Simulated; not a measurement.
**LaAl4: spectral function in the small cell's zone**

Aim: the bands of LaAl4 unfolded onto the small cell's zone, to see what the superstructure does to them. Spin–orbit coupling is left out of the bands unless a step names it.

Main program and level: unnamed code; DFT, LDA+U, plane-wave PAW, default files, scalar-relativistic, in the first sound run; inputs show where later runs differ.

Most raw output is cut from this account.

## Step 1: The starting structure

Symmetry: Imm2, No. 44, orthorhombic system. Conventional cell: a = 4.375 Å, b = 13.117 Å, c = 11.138 Å, α = 90.00°, β = 90.00°, γ = 90.00°. Nearest to La lie 16 Al at 3.34 to 3.60 Å. Nearest to La lie 16 Al at 3.33 to 3.67 Å. Nearest to Al lie 8 Al at 2.64 to 3.16 Å and 4 La at 3.49 to 3.54 Å. Al has 5 Al at 2.57 to 2.66 Å and 4 La at 3.33 to 3.36 Å nearest. Nearest to Al lie 5 Al at 2.57 to 2.66 Å and 4 La at 3.34 to 3.36 Å. Nearest to Al lie 8 Al at 2.65 to 3.09 Å and 4 La at 3.53 to 3.60 Å. Farther neighbours are not listed.

## Step 2: Unfolding onto the small cell

The supercell folds the bands of 3 small cells together. Projecting each state on the small cell's wave vectors undoes that and gives the initial-state part of what angle-resolved photoemission maps, without matrix elements.

The input, input.yaml:

```yaml
crystal:
  lattice:
    - [-2.187609, 6.558703, 5.568945]
    - [2.187609, -6.558703, 5.568945]
    - [2.187609, 6.558703, -5.568945]
  atoms:
    - { symbol: La, position: [0.336198, 0.003613, 0.332585] }
    - { symbol: La, position: [0.671028, 0.003613, 0.667415] }
    - { symbol: La, position: [0.990374, 0.990374, 0.0] }
    - { symbol: Al, position: [0.573941, 0.7473575, 0.8265835] }
    - { symbol: Al, position: [0.920774, 0.7473575, 0.1734165] }
    - { symbol: Al, position: [0.272309, 0.611011, 0.661298] }
    - { symbol: Al, position: [0.949713, 0.611011, 0.338702] }
    - { symbol: Al, position: [0.051147, 0.380486, 0.670661] }
    - { symbol: Al, position: [0.709825, 0.380486, 0.329339] }
    - { symbol: Al, position: [0.086598, 0.247322, 0.839276] }
    - { symbol: Al, position: [0.408046, 0.247322, 0.160724] }
    - { symbol: Al, position: [0.25449, 0.75449, 0.5] }
    - { symbol: Al, position: [0.751835, 0.251835, 0.5] }
    - { symbol: Al, position: [0.621308, 0.621308, 0.0] }
    - { symbol: Al, position: [0.391414, 0.391414, 0.0] }
kpoints:
  mp_grid: { grid: [8, 8, 8] }
  band_path:
    path:
      - [[0.0, 0.0, 0.0], [0.5, -0.5, 0.5], [0.277813, -0.277813, 0.722187]]
      - [[-0.277813, 0.277813, 0.277813], [0.0, 0.0, 0.0], [0.430239, 0.430239, -0.430239]]
      - [[0.569761, -0.430239, 0.430239], [0.5, -0.5, 0.5]]
      - [[0.0, 0.0, 0.0], [0.0, 0.5, 0.0], [0.25, 0.25, 0.25], [0.5, 0.0, 0.0], [0.0, 0.0, 0.0]]
    npoints: 5
scf:
  occupations: { method: fermi_dirac, width: 0.05 }
  n_extra_bands: 17
hamiltonian:
  xc: lda
  pseudopotentials: { kind: paw }
  hubbard: [{ species: La, l: f, u_eff: 6 }]
output:
  forces: true
  stress: true
  dos:
    projected: true
    de: 0.05
    e_range: [-30, 12]
    nscf_kmesh: { grid: [12, 12, 12] }
  fatbands: true
  eigenstates:
    kpoints:
      - [0.0, 0.0, 0.0]
      - [0.03569186, -0.03569186, 0.07141736]
      - [0.07138371, -0.07138371, 0.14283471]
      - [0.10707557, -0.10707557, 0.21425207]
      - [0.14276743, -0.14276743, 0.28566943]
      - [0.17845929, -0.17845929, 0.35708679]
      # [... 46 more points ...]
      - [0.31492612, -0.31492613, -0.31492612]
      - [0.288487, -0.288487, -0.288487]
    e_range: [-9.0, 4.0]
    unfold: { supercell_matrix: [[2, 0, 1], [-1, 1, -1], [1, 0, 2]] }
```

Launch:

```console
$ dft run input.yaml --threads 4 --pin off --max-ram 10240MiB --backend cpu --events-out ev --progress --plain --runs-dir out
```

Run time: 2.5 min. Hardware: 4 threads of AMD EPYC 9R14 (Zen 4), shared host; peak memory 6 GiB; 9.8 min of CPU time.

This step gave:

```
free energy                                    : -24386.9108 eV
energy at zero smearing                        : -24386.8811 eV
smearing term TS                               : 0.05954 eV
Fermi energy                                   : 8.544 eV
symmetry operations                            : 4
pressure                                       : -2.858 GPa
zero of energy                                 : Fermi level
share of occupied states in no projected shell : 0.0056 of the occupied states in the window
DOS at the Fermi level                         : 7.951 states/eV/cell
```

A(k,E), total over k along the path and E. Zero: Fermi level.

Ten even steps from '0' (0.0 eV⁻¹) to '9' (5.3 eV⁻¹), each cell a mean:
```
013342333201222001430001313332
212652013453342003202233584320
003513343113433133100000236642
353110441000013553233310201699
511022101000001310035677544333
020000000212220112230024234004
030000000110013553430020222321
412000000000003321003300133530
223521110000134344222310213245
112454334553241002421259763223
420013321114510000014432220001
020000122321000002220010001000
002000000000223320000010001000
113420000001013332232200000100
443333100001220000013200000010
000135666653100000120100000022
000000233330000001100010000000
000000000012000001000002000010
000000122223520020000000212212
000001100000145500000000010001
000011000000000020000000000012
000120000000000002000000012210
```
Columns: k along the path (Å⁻¹) from 0 to 3.96; rows upwards: E (eV) from -8.69 to 2.57.

Electronic bands along the path, in eV, zero at the Fermi level; # counts the bands kept:

```tsv
point	#20	#21	#22	#23	#24	#25	#26	#27
Γ	-0.76	-0.75	0.36	0.44	0.49	0.49	0.55	0.58
0.40 of the way	-0.63	-0.61	-0.18	0.00	0.31	0.37	0.40	0.75
X	-1.21	-0.51	-0.11	-0.10	0.14	0.15	1.03	1.03
0.60 of the way	-1.30	-0.93	0.32	0.34	0.60	0.60	0.85	1.12
F0	-1.87	-0.44	-0.14	0.37	0.57	0.64	0.92	0.94
jump to Σ0	-1.87	-0.44	-0.14	0.37	0.57	0.64	0.92	0.94
0.60 of the way	-1.71	-0.69	-0.23	0.01	0.02	0.28	0.28	0.50
Γ	-0.76	-0.75	0.36	0.44	0.49	0.49	0.55	0.58
0.60 of the way	-0.65	-0.62	-0.62	-0.18	-0.04	0.32	0.33	0.67
Λ0	-1.20	-0.54	-0.18	-0.17	0.16	0.17	1.01	1.02
jump to G0	-1.20	-0.54	-0.18	-0.17	0.16	0.17	1.01	1.02
0.40 of the way	-1.24	-0.53	-0.13	-0.12	0.15	0.15	1.02	1.03
X	-1.21	-0.51	-0.11	-0.10	0.14	0.15	1.03	1.03
jump to Γ	-0.76	-0.75	0.36	0.44	0.49	0.49	0.55	0.58
0.60 of the way	-1.99	-0.88	-0.43	-0.19	-0.17	0.87	1.08	1.08
R	-1.06	-0.81	-0.51	-0.06	-0.03	0.28	0.88	0.92
0.40 of the way	-1.27	-1.02	-0.65	-0.27	-0.12	0.48	1.10	1.28
W	-1.59	-1.58	-0.52	-0.49	-0.47	1.05	1.07	1.64
0.40 of the way	-1.36	-1.32	-0.07	0.22	0.25	0.85	0.88	1.25
S	-0.79	-0.76	-0.54	-0.17	-0.07	0.28	0.63	0.73
0.40 of the way	-0.69	-0.54	-0.34	-0.04	0.09	0.36	0.38	0.55
Γ	-0.76	-0.75	0.36	0.44	0.49	0.49	0.55	0.58
```

Of the projections kept (La s, La d, La f, Al s, Al p, not projected), the largest for each band there; the rest of the weight can lie on other orbitals:

```tsv
point	#20	#21	#22	#23	#24	#25	#26	#27
Γ	Al p 0.43	Al p 0.44	Al p 0.80	Al p 0.91	Al p 0.74	Al p 0.86	Al s 0.39	Al s 0.47
X	Al p 0.53	Al p 0.54	Al p 0.50	Al p 0.50	La d 0.58	La d 0.58	Al p 0.39	Al p 0.39
F0	Al p 0.70	Al p 0.77	Al p 0.41	Al p 0.49	Al p 0.35	Al p 0.38	Al s 0.44	Al s 0.42
Σ0	Al p 0.70	Al p 0.77	Al p 0.41	Al p 0.49	Al p 0.35	Al p 0.38	Al s 0.44	Al s 0.42
Γ	Al p 0.43	Al p 0.44	Al p 0.80	Al p 0.91	Al p 0.74	Al p 0.86	Al s 0.39	Al s 0.47
Λ0	Al p 0.60	Al p 0.44	Al p 0.49	Al p 0.48	La d 0.54	La d 0.55	Al p 0.40	Al p 0.40
```

Peaks of A(k,E) at the labelled points: for each region the eleven nearest the zero at most, each over 6 % of that point's highest, and the highest may be left out; weight and spread sum the levels within three half widths or 0.3 eV, so near peaks share levels. Peaks of the spectral function, the first 40 of 52 rows:

```tsv
point	weight on	E (eV)	A (1/eV)	weight near the peak	rms spread of levels (eV)
Γ	total	-4.75	4.98	1.971	0.07
Γ	total	-4.63	4.955	1.971	0.07
Γ	total	-2.61	7.794	1.98	0.009
Γ	total	-1.47	7.199	1.993	0.029
Γ	total	0.43	6.506	2.916	0.131
Γ	total	0.69	4.285	2.327	0.128
Γ	total	1.73	4.026	1.007	0.032
X	total	-5.43	5.995	1.981	0.048
X	total	-3.53	3.995	0.987	0
X	total	-2.59	3.706	0.997	0.046
X	total	-2.09	3.891	1.009	0.034
X	total	0.63	3.428	1.009	0.093
X	total	0.87	1.613	2.039	0.243
X	total	1.17	3.853	1.046	0.067
X	total	1.57	3.689	0.865	0
X	total	1.89	0.796	0.098	0.006
X	total	2.35	3.956	0.991	0.036
P	total	-6.75	4.005	0.991	0
P	total	-5.63	9	2.973	0.059
P	total	-3.19	3.996	0.988	0
P	total	-2.31	7.743	1.993	0.022
P	total	-0.53	3.793	0.983	0.015
P	total	1.79	4.19	1.806	0.103
P	total	1.91	3.812	1.995	0.134
N	total	-4.01	4.274	1.985	0.139
N	total	-1.83	4.03	0.99	0
N	total	-1.07	4.413	1.944	0.127
N	total	-0.81	4.5	2.932	0.227
N	total	-0.51	4.353	0.988	0
N	total	0.29	4.002	0.955	0
N	total	0.89	7.188	1.96	0.025
N	total	2.47	0.78	0.12	0.006
M	total	-2.61	4.369	0.999	0.012
M	total	-2.25	7.892	1.978	0.011
M	total	-1.21	4.059	0.989	0.005
M	total	-0.51	4.1	0.976	0
M	total	0.15	7.892	1.995	0.028
M	total	1.45	4.099	2.951	0.129
M	total	1.71	8.38	3.94	0.174
M	total	1.93	5.009	3.103	0.109
```

The DOS has structure finer than the step of the table below, so its rows give means over 1 eV, whole bins alone (the curve runs from -18.5 to 2.38 eV). Peaks (eV: height): total -16.9: 89.5, -2.1: 12.4; Al 3p -16.9: 3.57, -2.5: 8.69, -2.1: 9.18, 1.0: 4.22; Al 3s -6.9: 2.18, -6.6: 2.63, -5.1: 2.21, 1.2: 2.13; La 5d -1.6: 2.66, 0.0: 2.93, 1.0: 3.91, 1.9: 4.14; La 6p* -6.6: 0.170, -2.1: 0.344, 1.9: 0.863.

* holds the states left over by the projection beside any projected weight of its own. The DOS by E, zero at the Fermi level; means over each step; 7 of 8 lines; values in states/eV/cell:

```tsv
E (eV)	total	Al 3p	Al 3s	La 5d	La 6p*	La 6s	La 4f
-18	0	0	0	0	0	0	0
-17	18.0	0.705	0.0932	0.0207	0	0.0168	5.2e-4
-16	0	0	0	0	0	0	0
-15	0	0	0	0	0	0	0
-14	0	0	0	0	0	0	0
-13	0	0	0	0	0	0	0
-12	0	0	0	0	0	0	0
-11	0	0	0	0	0	0	0
-10	0.0155	0.00120	0.00955	6.8e-5	5.4e-5	0.00462	0
-9	1.70	0.486	0.932	0.0263	0.0391	0.221	2.3e-4
-8	2.93	1.18	1.40	0.151	0.0870	0.114	0.00112
-7	4.19	1.73	1.85	0.395	0.109	0.107	0.00331
-6	2.92	1.32	1.16	0.328	0.0553	0.0535	0.00491
-5	4.81	2.43	1.67	0.451	0.0984	0.144	0.0160
-4	4.25	2.46	1.13	0.446	0.0792	0.115	0.0178
-3	6.50	4.54	0.783	0.835	0.129	0.195	0.0218
-2	9.99	6.98	0.410	2.27	0.217	0.0809	0.0394
-1	4.41	2.61	0.306	1.34	0.0836	0.0292	0.0456
0	6.91	2.77	1.19	2.42	0.288	0.130	0.119
1	10.1	3.63	1.82	3.53	0.592	0.289	0.276
```

Simulated valence spectra by photon energy, shown to 13 eV, since a deeper line would dwarf them at some energies; the 100 % can be that line's tail at the edge; this run's widths, added to any smearing of the DOS itself: Gaussian 0.15 eV, Lorentzian 0.05 eV plus 0.03 an eV of depth. The intensity by binding energy, zero at the Fermi level; values in % of the maximum within 13 eV:

```tsv
binding energy (eV)	21.2 eV	150 eV	600 eV	1486.7 eV	5950 eV
-1.0	0.777	0.869	1.07	1.20	1.85
-0.5	1.69	1.62	2.00	2.13	2.79
0.0	58.2	43.3	57.8	58.1	58.4
0.5	47.7	43.6	49.9	48.1	47.2
1.0	48.5	38.3	44.9	43.5	39.0
1.5	81.8	56.4	70.4	69.8	60.7
2.0	94.8	93.6	91.5	85.1	74.0
2.5	68.9	92.2	78.7	70.5	67.7
3.0	31.5	59.7	47.6	42.3	48.3
3.5	26.1	57.6	46.9	42.6	52.7
4.0	18.3	40.7	35.1	32.7	41.4
4.5	24.7	59.2	51.6	48.5	63.0
5.0	24.5	60.7	53.9	51.5	69.4
5.5	15.6	36.0	33.7	32.9	44.1
6.0	17.1	36.6	35.2	34.7	46.5
6.5	23.9	55.0	53.1	52.7	72.6
7.0	20.3	48.8	47.1	47.0	65.6
7.5	13.5	39.2	36.6	36.4	52.3
8.0	10.2	35.6	32.7	32.6	49.3
8.5	7.41	32.3	29.6	29.9	48.1
9.0	4.13	21.5	20.4	21.4	37.7
9.5	1.51	7.64	8.14	9.29	18.2
10.0	0.554	2.39	3.25	4.35	9.66
10.5	0.350	1.51	2.60	3.85	9.25
11.0	0.256	1.20	2.53	4.00	10.0
11.5	-	1.08	2.69	4.45	11.5
12.0	-	1.06	3.03	5.17	13.6
12.5	-	1.12	3.57	6.22	16.6
```

Maxima picked by a test of local sharpness, so broad peaks and shoulders can be missing; peaks within 0.45 eV of a curve's cut are left out. Valence peaks, by row:

```tsv
photon energy (eV)	binding energy (eV)	height (% of the maximum within 13 eV)	main shell	its share (%)
21.2	6.65	25.19	La 5d	72.53
21.2	4.4	25	La 5d	77.71
21.2	1.8	99.13	La 5d	96.4
21.2	0.8	45.56	La 5d	95.12
21.2	0.15	100	La 5d	94.33
150	16.95	174.2	La 5p	94.57
150	6.65	58.81	Al 3s	62.15
150	5.05	60.83	Al 3s	50.98
150	4.8	60.32	Al 3s	48.85
150	3.1	60.41	Al 3p	66.91
150	2.45	93.98	Al 3p	79.28
150	2.15	100	Al 3p	81.87
150	0.75	41.25	Al 3p	55.44
150	0.2	76.97	Al 3p	39.28
600	16.95	741.5	La 5p	99.31
600	6.65	56.85	Al 3s	65.27
600	5.05	54.19	Al 3s	58.11
600	3.1	48.13	La 5d	31.98
600	2.45	80.33	La 5d	47.66
600	2.05	91.85	La 5d	55.48
600	0.75	45.78	La 5d	54.06
600	0.2	100	La 5d	54.43
1487	16.95	1349	La 5p	99.73
1487	6.65	56.55	Al 3s	67.24
1487	5.05	51.8	Al 3s	62.3
1487	3.4	43.17	Al 3s	43.93
1487	3.15	42.9	La 5d	43.07
1487	2.45	71.89	La 5d	65.36
1487	1.9	85.86	La 5d	77.71
1487	0.75	43.61	La 5d	69.65
1487	0.15	100	La 5d	66.86
5950	16.95	3683	La 5p	99.88
5950	7.55	52.43	Al 3s	76.16
5950	6.65	78.32	Al 3s	73.97
5950	5.05	69.98	Al 3s	70.26
5950	3.45	52.9	Al 3s	55.86
5950	2.5	68.48	La 5d	56.01
5950	1.85	74.25	La 5d	75.36
5950	0.15	100	La 5d	55.5
```

The intensity has structure finer than the step of the table below, so its rows give means over 1 eV, whole bins alone (the curve runs from -18.5 to 1.38 eV). Peaks (eV: height): Al K-beta -2.2: 99.8; Al K-beta, E along x -2.2: 97.4; Al K-beta, E along y -2.2: 96.8; Al K-beta, E along z -2.1: 106; Al L2,3 -6.6: 99.5, -5.0: 84.2, -0.1: 61.0.

Shapes are the site's partial DOS without matrix elements, which overweights lines from ligand s bands. The intensity by emission energy less the core level's binding energy, zero at the Fermi level; means over each step; values in % of the unpolarised maximum:

```tsv
emission energy less the core level's binding energy (eV)	Al K-beta	Al K-beta, E along x	Al K-beta, E along y	Al K-beta, E along z	Al L2,3
-18	1.67	1.64	1.63	1.75	0.554
-17	5.82	5.79	5.78	5.88	3.19
-16	1.99	2.02	2.02	1.94	0.636
-15	0.729	0.729	0.728	0.730	0.306
-14	0.563	0.561	0.557	0.569	0.321
-13	0.595	0.592	0.588	0.602	0.419
-12	0.746	0.745	0.738	0.754	0.631
-11	1.10	1.10	1.09	1.11	1.16
-10	2.27	2.24	2.20	2.37	4.67
-9	8.43	8.29	8.11	8.89	40.7
-8	17.0	19.0	18.6	13.2	63.7
-7	24.0	25.2	25.3	21.6	82.5
-6	24.0	22.5	22.3	27.3	59.8
-5	34.4	32.6	32.3	38.4	75.9
-4	40.9	37.6	37.3	47.7	54.5
-3	67.1	65.4	64.3	71.6	37.9
-2	88.6	85.1	85.2	95.5	20.5
-1	44.7	43.0	43.2	47.6	15.7
0	22.2	23.0	23.2	17.7	27.0
```

Sums over each group's atoms; left-over states aren't shared out by site. Site centres, by row:

```tsv
group	element	shell	occupied states	centre of occupied part (eV)	centre up to the window's top (eV)
La	La	6s	1.129	-5.546	-3.188
La	La	5p	17.16	-16.93	-16.93
La	La	5d	7.37	-2.586	-0.5129
La	La	4f	0.203	-2.069	0.8487
Al	Al	3s	10.3	-5.585	-3.663
Al	Al	3p	25.81	-3.805	-2.595
```

Shapes are the site's partial DOS without matrix elements, which overweights lines from ligand s bands. Emission peaks, by row:

```tsv
line	energy (eV)	height (%)
Al K-beta	-16.95	7.377
Al K-beta	-6.6	27.12
Al K-beta	-4.55	38.8
Al K-beta	-2.2	100
Al K-beta, E along x	-16.95	7.356
Al K-beta, E along x	-6.75	26.73
Al K-beta, E along x	-4.8	35.5
Al K-beta, E along x	-2.25	97.44
Al K-beta, E along x	-0.35	36.17
Al K-beta, E along y	-16.95	7.343
Al K-beta, E along y	-6.75	26.45
Al K-beta, E along y	-4.8	35.11
Al K-beta, E along y	-2.2	96.82
Al K-beta, E along y	-0.35	36.45
Al K-beta, E along z	-17	7.443
Al K-beta, E along z	-6.45	29.65
Al K-beta, E along z	-4.45	48.12
Al K-beta, E along z	-2.15	106.2
Al L2,3	-17	5.038
Al L2,3	-7.55	67.88
Al L2,3	-6.65	100
Al L2,3	-5.05	84.58
Al L2,3	-3.6	51.73
Al L2,3	-0.15	63.31
```

The spectra weight each projected shell by its atomic cross section (Dirac–Hartree–Slater) and angular factor, for linear light with the analyser at 0° from the polarisation. Broadening, on top of any smearing of the DOS itself: a Gaussian of 0.15 eV and a Lorentzian of 0.05 eV plus 0.03 times the binding energy (full widths), Fermi edge at 300 K. Curves are cut 10 eV under the photon energy, above any shell that the free atom's threshold puts out of reach, or at the lower edge of the window: 11.2 eV at 21.2 eV, 18.6 eV at 150 eV, 18.6 eV at 600 eV, 18.6 eV at 1486.7 eV and 18.6 eV at 5950 eV. A star in tables and legends marks shells that hold the states left over by the projection (0.6 % of the filled ones), a stand-in for orbitals that the files don't project on. Dipole terms alone, which is rough above 3 keV; no background, satellites or final-state effects.

How the area divides among the shells (%):

```tsv
shell	21.2 eV	150 eV	600 eV	1486.7 eV	5950 eV
La 5p	0.0	24.2	60.0	74.3	87.2
La 5d	87.4	1.2	14.0	11.6	4.1
La 4f	0.3	5.9	1.7	0.4	0.0
Al 3s	9.1	28.1	15.8	11.0	7.2
Al 3p	2.5	39.9	7.8	2.0	0.3
```

Cross sections used, in Mb an electron:

```tsv
shell	21.2 eV	150 eV	600 eV	1486.7 eV	5950 eV
La 5p	-	0.034	0.0067	0.0016	8.5e-5
La 5d	3.4	0.0094	0.0041	6.5e-4	1.2e-5
La 4f	0.28	0.58	0.019	8.8e-4	3.1e-6
Al 3s	0.15	0.028	0.0025	3.5e-4	1.0e-5
Al 3p	0.070	0.018	6.3e-4	4.0e-5	3.1e-7
```

States with weight above 0.08 nearest the zero at Γ of the zone, within the window kept, -8.9 to 2.7 eV (levels that the program groups as degenerate share a row):

```tsv
E (eV)	weight, total
-2.61	0.99
-2.60	0.99
-1.49	0.95
-1.44	0.99
0.36	0.67
0.44	0.97
0.49	0.26
0.55	0.16
0.70	0.84
1.73	0.99
```

States with weight above 0.08 nearest the zero at X of the zone, within the window kept, -8.9 to 2.7 eV (levels that the program groups as degenerate share a row):

```tsv
E (eV)	weight, total
-3.53	0.99
-2.59	0.86
-2.46	0.13
-2.08	0.92
0.63	0.80
0.86	0.19
0.99	0.11
1.17	0.86
1.56	0.86
2.34	0.97
```

States with weight above 0.08 nearest the zero at P of the zone, within the window kept, -8.9 to 2.7 eV (levels that the program groups as degenerate share a row):

```tsv
E (eV)	weight, total
-5.52	0.99
-3.18	0.99
-2.32	0.95
-2.31	0.95
-0.52	0.88
-0.47	0.10
1.64	0.27
1.78	0.80
1.93	0.71
2.13	0.19
```

States with weight above 0.08 nearest the zero at N of the zone, within the window kept, -8.9 to 2.7 eV (levels that the program groups as degenerate share a row):

```tsv
E (eV)	weight, total
-4.24	0.16
-4.01	0.99
-1.82	0.99
-1.06	0.99
-0.81	0.96
-0.51	0.99
0.28	0.95
0.88	0.98
0.92	0.98
2.45	0.11
```

At the Fermi level the DOS is 7.95 states/eV a cell, and on the broadened curves Al 3p holds 39 % of the total there.

(Continued in part 2 of 2.)

[Logs are printed without paths, hosts, clocks, repeated set-up lines and the standing remarks that a program may print on its own settings, such as how far it seeks lower states.]

[Hosts, paths, dates, database ids (printed as entryN), source tags and the programs' standing remarks are cut or masked in the printed files.]

[Maps of the electrostatic potential energy from the program leave out the sawtooth potential of an applied field or a dipole correction, so their vacuum need not be flat; work functions include it.]
